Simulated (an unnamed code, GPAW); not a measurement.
# Angle-resolved view of the (111) face of Si2Ni (9-atom slab), part 3 of 3

How far below the vacuum do the levels of the (111) face of Si2Ni (9-atom slab) lie, and where along the normal do they sit?

The unnamed code and GPAW 26.7.0; DFT, PBE, plane-wave PAW, default files, scalar-relativistic.

So far. Step 2 (The crystal that the slab is cut from): At this lattice the functional leaves a pressure of 3.1 GPa, which widens the bands against the functional's own equilibrium. The starting moments died away, so the state found is non-magnetic.

## (4) Bands by layer (continued)

Window up to 2.4 eV. Shell moments, by row:

| element | shell | occupied states an atom | centre of occupied part (eV) | rms width of occupied part (eV) | centre up to the window's top (eV) | rms width up to the window's top (eV) |
| --- | --- | --- | --- | --- | --- | --- |
| Si | 3s | 1.358 | -7.988 | 3.126 | -6.387 | 4.498 |
| Si | 3p | 2.698 | -4.686 | 2.929 | -3.377 | 3.578 |
| Ni | 4s | 0.5967 | -7.563 | 3.819 | -6.545 | 4.633 |
| Ni | 4p* | 0.3864 | -3.134 | 2.249 | -1.464 | 2.864 |
| Ni | 3d | 8.924 | -3.512 | 1.368 | -3.231 | 1.723 |

The spectra weight each projected shell by its atomic cross section (Dirac–Hartree–Slater) and angular factor, for linear light with the analyser at 10° from the polarisation. Broadening, on top of any smearing of the DOS itself: a Gaussian of 0.6 eV and a Lorentzian of 0.05 eV plus 0 times the binding energy (full widths), Fermi edge at 300 K. Each atom is damped by exp[−depth/(λ cos θ)], θ = 0° from the normal, λ from the universal curve. Curves are cut 10 eV under the photon energy, above any shell that the free atom's threshold puts out of reach, or at the lower edge of the window: 11.2 eV at 21.2 eV, 15.3 eV at 40.8 eV, 15.3 eV at 100 eV, 15.3 eV at 1486.7 eV and 15.3 eV at 5950 eV. A star in tables and legends marks shells that hold the states left over by the projection (2.0 % of the filled ones), a stand-in for orbitals that the files don't project on. Dipole terms alone, which is rough above 3 keV; no background, satellites or final-state effects.

How the area divides among the shells (%):

| shell | 21.2 eV | 40.8 eV | 100 eV | 1486.7 eV | 5950 eV |
| --- | --- | --- | --- | --- | --- |
| Si 3s | 13.6 | 12.3 | 4.5 | 24.4 | 62.1 |
| Si 3p | 20.3 | 10.4 | 7.0 | 5.4 | 2.7 |
| Ni 4s | 0.7 | 0.7 | 0.3 | 3.6 | 15.9 |
| Ni 4p* | 1.6 | 0.1 | 0.0 | 0.5 | 0.7 |
| Ni 3d | 63.8 | 76.6 | 88.1 | 66.1 | 18.7 |

Regions along c: top from 12.0 to 18.2 Å, middle from 8.8 to 12.0 Å.

States with weight above 0.08 nearest the zero at K of the zone, within the window kept, -8.0 to 2.7 eV (levels that the program groups as degenerate share a row):

| E (eV) | weight, total | weight, top | weight, middle | spin |
| --- | --- | --- | --- | --- |
| -1.99 | 1.00 | 0.40 | 0.19 | down |
| -1.99 | 1.00 | 0.40 | 0.19 | up |
| -1.13 | 2.00 | 0.71 | 0.58 | down |
| -1.13 | 2.00 | 0.71 | 0.58 | up |
| -0.33 | 2.00 | 0.94 | 0.11 | down |
| -0.33 | 2.00 | 0.94 | 0.11 | up |
| 1.52 | 1.00 | 0.33 | 0.34 | down |
| 1.52 | 1.00 | 0.33 | 0.34 | up |
| 2.26 | 2.00 | 0.56 | 0.87 | down |
| 2.26 | 2.00 | 0.56 | 0.87 | up |

The largest force component on a free atom is 0.009 eV/Å, so the atoms are at rest for these settings too. The starting moments died away, so the state found is non-magnetic. At the Fermi level the DOS is 3.54 states/eV a cell, and on the broadened curves Si 3p holds 49 % of the total there.

## (5) GPAW: core holes

This step: DFT, PBE, PAW datasets of GPAW, plane waves, scalar-relativistic (GPAW 26.7.0).

System of this step: Si2Ni. The cell holds 36 atoms: 24 Si and 12 Ni. Its edges and angles: a = 7.645 Å, b = 7.645 Å, c = 20.803 Å, α = 90.0°, β = 90.0°, γ = 60.0°. It derives from Si2Ni. How the cell was made: stoichiometric; both faces alike. Regions: L1, 4 atoms (4 Si); L2, 4 atoms (4 Ni); L3, 4 atoms (4 Si); mid, 12 atoms (8 Si and 4 Ni); rest, 12 atoms (8 Si and 4 Ni). Vacuum lies along c.

Core holes in GPAW use datasets generated with one core electron removed, a separate route to the same levels.

run.py reads:

```python
import json
import numpy as np
from ase import Atoms
from ase.parallel import paropen
from gpaw import GPAW, PW, FermiDirac, Mixer, MixerDif, setup_paths

setup_paths.insert(0, '.')
atoms = Atoms(['Si', 'Si', 'Si', 'Si', 'Ni', 'Ni', 'Ni', 'Ni', 'Si', 'Si', 'Si', 'Si', 'Si', 'Si', 'Si', 'Si', 'Ni', 'Ni', 'Ni', 'Ni', 'Si', 'Si', 'Si', 'Si', 'Si', 'Si', 'Si', 'Si', 'Ni', 'Ni', 'Ni', 'Ni', 'Si', 'Si', 'Si', 'Si'],
              cell=[[7.645239, 0.0, 0.0], [3.822619, 6.620971, 0.0], [0.0, 0.0, 20.802889]],
              scaled_positions=[[0.333333, 0.333333, 0.683806], [0.333333, 0.833333, 0.683806], [0.833333, 0.333333, 0.683806], [0.833333, 0.833333, 0.683806], [0.0, 0.5, 0.649321], [0.0, 1.0, 0.649321], [0.5, 0.5, 0.649321], [0.5, 1.0, 0.649321], [0.166667, 0.166667, 0.614449], [0.166667, 0.666667, 0.614449], [0.666667, 0.166667, 0.614449], [0.666667, 0.666667, 0.614449], [0.0, 0.0, 0.537509], [0.0, 0.5, 0.537509], [0.5, 0.0, 0.537509], [0.5, 0.5, 0.537509], [0.166667, 0.166667, 0.5], [0.166667, 0.666667, 0.5], [0.666667, 0.166667, 0.5], [0.666667, 0.666667, 0.5], [0.333333, 0.333333, 0.462491], [0.333333, 0.833333, 0.462491], [0.833333, 0.333333, 0.462491], [0.833333, 0.833333, 0.462491], [0.166667, 0.166667, 0.385551], [0.166667, 0.666667, 0.385551], [0.666667, 0.166667, 0.385551], [0.666667, 0.666667, 0.385551], [0.333333, 0.333333, 0.350679], [0.333333, 0.833333, 0.350679], [0.833333, 0.333333, 0.350679], [0.833333, 0.833333, 0.350679], [0.0, 0.5, 0.316194], [0.0, 1.0, 0.316194], [0.5, 0.5, 0.316194], [0.5, 1.0, 0.316194]],
              pbc=(True, True, True),
              magmoms=[0.0, 0.0, 0.0, 0.0, 1.0, 1.0, 1.0, 1.0, 0.0, 0.0, 0.0, 0.0, 0.0, 0.0, 0.0, 0.0, 1.0, 1.0, 1.0, 1.0, 0.0, 0.0, 0.0, 0.0, 0.0, 0.0, 0.0, 0.0, 1.0, 1.0, 1.0, 1.0, 0.0, 0.0, 0.0, 0.0])
params = dict(mode=PW(420),
              xc='PBE',
              kpts={'size': (6, 6, 1), 'gamma': True},
              occupations=FermiDirac(0.05),
              nbands=-9,
              maxiter=200,
              txt='gs.txt',
              mixer=MixerDif(0.05, 8, 80))
atoms.calc = calc = GPAW(**params)
atoms.get_potential_energy()
ef = calc.get_fermi_level()
nk, ns = len(calc.get_ibz_k_points()), calc.get_number_of_spins()
out = dict(free=atoms.get_potential_energy(force_consistent=True), ef=ef, nel=calc.get_number_of_electrons(), cell=atoms.cell[:], frac=atoms.get_scaled_positions(wrap=False),
           eig=[[calc.get_eigenvalues(k, s) for k in range(nk)] for s in range(ns)], forces=atoms.get_forces(apply_constraint=False), moments=atoms.get_magnetic_moments())
out['v'] = calc.get_electrostatic_potential().mean(axis=(0, 1))
out['site_potential'] = calc.get_atomic_electrostatic_potentials()
e0 = out['free'] + calc.get_reference_energy()
out['levels'] = {}
for i in [0, 4, 8, 16]:
    hole = atoms.copy()
    hole.calc = GPAW(**{**params, 'charge': -1, 'txt': f'hole{i}.txt', 'setups': {**params.get('setups', {}), i: 'hole' + params.get('setups', {}).get(atoms[i].symbol, '')}})
    out['levels'][i] = hole.get_potential_energy(force_consistent=True) + hole.calc.get_reference_energy() - e0
    with paropen('out.json', 'w') as f:
        json.dump(out, f, default=lambda a: a.tolist())
```

Launch:

```
gpaw-setup -f PBE Si > setup.log
gpaw-setup -f PBE Ni > setup.log
gpaw-setup -f PBE --core-hole=2p,1.0 --name=hole Si > setup.log
gpaw-setup -f PBE --core-hole=2p,1.0 --name=hole Ni > setup.log
OMP_NUM_THREADS=1 mpirun -n 4 gpaw python run.py > run.log
```

Numbers of over 12 decimals in the logs are rounded to 6 here.

Output:

```text
__  _  _
 | _ |_)|_||  |
 |__||  | ||/\| - 26.7.0

units:  Angstrom and eV
cores:  4
OpenMP: True

Versions:

Paths:

Git-hashes:

OMP_NUM_THREADS: 1

Environment variables:
  GPAW_CPUPY:          False
  GPAW_DEBUG:          False
  GPAW_MPI_BACKEND:    cgpaw
  GPAW_MPI_OPTIONS:    None
  GPAW_NO_C_EXTENSION: False
  GPAW_NO_GPU_MPI:     False
  GPAW_TRACE:          False
  GPAW_USE_GPUS:       False

Input parameters:
  mode=PW(ecut=420.0),
  kpts=MonkhorstPack(size=(6, 6, 1), gamma=True),
  maxiter=200,
  mixer=Pulay(name='pulay', nmaxold=8, beta=0.05, weight=80, sigma=0.015, g_ss=None),
  nbands=-9,
  occupations=Occupations(name='fermi-dirac', width=0.05, fixmagmom=False),
  xc=XC(name='PBE')

Diagonalizing LCAO Hamiltonian
Converting LCAO to pw mode

                         Si       Si
                     Ni       Ni

              Ni  Sii  Ni  SiSi

             Si       Si
              Si   Ni  SiSi  Ni   Si

       Si    Ni SiSi  Ni   Si
                   SiSi  Ni  Sii  Ni

             Sii  Ni  Sii  Ni

Atoms  # Å, Bohr magnetons
|    | symbol |        x |        y |         z |    initial magnetic moments |
|----|--------|----------|----------|-----------|-----------------------------|
|  0 |     Si | 3.822616 | 2.206988 | 14.225140 | ( 0.0000,  0.0000,  0.0000) |
|  1 |     Si | 5.733925 | 5.517474 | 14.225140 | ( 0.0000,  0.0000,  0.0000) |
|  2 |     Si | 7.645235 | 2.206988 | 14.225140 | ( 0.0000,  0.0000,  0.0000) |
[...]
|  4 |     Ni | 1.911309 | 3.310485 | 13.507753 | ( 0.0000,  0.0000,  1.0000) |
|  5 |     Ni | 3.822619 | 6.620971 | 13.507753 | ( 0.0000,  0.0000,  1.0000) |
|  6 |     Ni | 5.733929 | 3.310485 | 13.507753 | ( 0.0000,  0.0000,  1.0000) |
[...]
| 30 |     Ni | 7.645235 | 2.206988 |  7.295136 | ( 0.0000,  0.0000,  1.0000) |
| 31 |     Ni | 9.556545 | 5.517474 |  7.295136 | ( 0.0000,  0.0000,  1.0000) |
[...]
| 34 |     Si | 5.733929 | 3.310485 |  6.577749 | ( 0.0000,  0.0000,  0.0000) |
| 35 |     Si | 7.645238 | 6.620971 |  6.577749 | ( 0.0000,  0.0000,  0.0000) |

Unit cell  # Å
| periodic |        x |        y |         z |   lengths |    angles |
|----------|----------|----------|-----------|-----------|-----------|
|      yes | 7.645239 | 0.000000 |  0.000000 |  7.645239 | 90.000000 |
|      yes | 3.822619 | 6.620971 |  0.000000 |  7.645239 | 90.000000 |
|      yes | 0.000000 | 0.000000 | 20.802889 | 20.802889 | 60.000003 |

Number of symmetries: 1
Symmetry operations  # r_c * U_cc + t_c -> r_c
|   | kind |            matrix            |
|---|------|------------------------------|
| 0 |  E   |  1, 0, 0,  0, 1, 0,  0, 0, 1 |

BZ-sampling:
  Number of BZ points: 36
  Number of IBZ points: 20

[...]
maximum number of iterations: 200

SCF iterations
|iter     |      energy | eigst |  dens |  magmom |
|---------|-------------|-------|-------|---------|
|iter:   1| -227.717851 | +1.18 |       | +12.0175|
|iter:   2| -225.390113 | +0.12 | -0.89 | +11.4916|
|iter:   3| -222.501825 | -0.06 | -0.96 | +10.0023|
|iter:   4| -222.523277 | -0.76 | -1.06 |  +9.7803|
|iter:   5| -222.430886c| -0.63 | -1.11 |  +6.9594|
|iter:   6| -222.628900 | -1.28 | -1.27 |  +5.6138|
|iter:   7| -222.510173 | -1.41 | -1.37 |  +4.1894|
|iter:   8| -222.947990 | -1.45 | -1.61 |  +1.9088|
|iter:   9| -222.948647 | -2.03 | -1.83 |  +1.5484|
|iter:  10| -222.981637c| -2.64 | -1.90 |  +1.5058|
|iter:  11| -222.945976c| -1.71 | -1.86 |  +1.2174|
[...]
|iter:  35| -222.968058c| -6.37 | -3.94 |  +0.0628|
|iter:  36| -222.968071c| -6.07 | -3.99 |  +0.0557|
|iter:  37| -222.968081c| -6.18 | -4.08c|  +0.0479|
|iter:  38| -222.968084c| -6.81 | -4.17c|  +0.0464|
|iter:  39| -222.968088c| -6.85 | -4.20c|  +0.0437|
[...]
|iter:  47| -222.968107c| -6.83 | -4.72c|  +0.0053|
|iter:  48| -222.968107c| -7.33 | -4.77c|  +0.0035|
|iter:  49| -222.968107c| -7.53c| -4.94c|  +0.0027|

Converged in 49 steps
Energy contributions relative to reference atoms: (reference = -685688.256978)

Energy contributions:
  Kinetic:         150.183173
  Coulomb:        -103.782274
  Zero:              0.926225
  External:          0.000000
  Xc:             -270.235526
  Entropy:          -0.119409
  Spinorbit:         0.000000
  ----------------------------
  Free energy:    -223.027812
  Extrapolated:   -222.968107

dipole moment: (-146.767374, -84.736178, -0.000272)  # |e|*Ang

Total magnetic moment: (0.000000, 0.000000, 0.002671)

Local magnetic moments
|        x |        y |         z |
|----------|----------|-----------|
| 0.000000 | 0.000000 |  0.000104 |  # Si   0
| 0.000000 | 0.000000 |  0.000104 |  # Si   1
| 0.000000 | 0.000000 |  0.000104 |  # Si   2
[...]
Fermi level: 1.861
Eigenvalues  # (at kpt = [0.000, 0.000, 0.000])
| band index |      eig [eV] | occ [0-1] |      eig [eV] | occ [0-1] |
|------------|---------------|-----------|---------------|-----------|
|          0 |       -63.278 |     1.000 |       -63.278 |     1.000 |
|        ... |               |           |               |           |
|        132 |         0.025 |     1.000 |         0.026 |     1.000 |
|        133 |         0.025 |     1.000 |         0.026 |     1.000 |
[...]
|        147 |         2.322 |     0.000 |         2.322 |     0.000 |
|        ... |               |           |               |           |
|        158 |         3.558 |     0.000 |         3.558 |     0.000 |

No gap
No difference between direct/indirect transitions

Forces  # eV/Ang
|        x |        y |        z |
|----------|----------|----------|
[...]
| -0.00002 | -0.00000 | -0.07567 |  # Si  34
| -0.00001 |  0.00001 | -0.07567 |  # Si  35

```

The run was cut off at its time limit.

## (6) Summary of results

* work function: 4.47 eV
* Ni 3d centre of the filled part above −10 eV, from the plotted curve, middle: -3.75 eV

In words: The Fermi level of the (111) face of Si2Ni (9-atom slab) lies 4.47 eV below the vacuum. Only the strongest levels a point were stored, too few to count surface states. At 21.2 eV the valence spectrum has its highest listed peaks within 10.8 eV at 3.2 eV (Ni 3d) and 4.8 eV (Ni 3d). At 1486.7 eV the valence spectrum has its highest listed peaks within 13 eV at 3.2 eV (Ni 3d) and 4.7 eV (Ni 3d). The shell named is the one with most of the intensity, cross sections included, not always the one with most states there. In the main run, from 1486.7 eV towards hard X-rays the Si 3s share grows by 38 points, as its cross section falls more slowly with photon energy than those of the shells it gains on. Small or evenly spaced maxima in the DOS and spectra can be ripples of the k-mesh or the slab's few quantum-well levels. The slab's own atoms span 7.6 Å, so bulk bands appear as a few quantum-well levels, and states of the two faces can mix.

[Logs are printed without paths, hosts, clocks, repeated set-up lines and the standing remarks that a program may print on its own settings, such as how far it seeks lower states.]

[Hosts, paths, dates, database ids (printed as entryN), source tags and the programs' standing remarks are cut or masked in the printed files.]

[Maps of the electrostatic potential energy from the unnamed code leave out the sawtooth potential of an applied field or a dipole correction, so their vacuum need not be flat; work functions include it.]
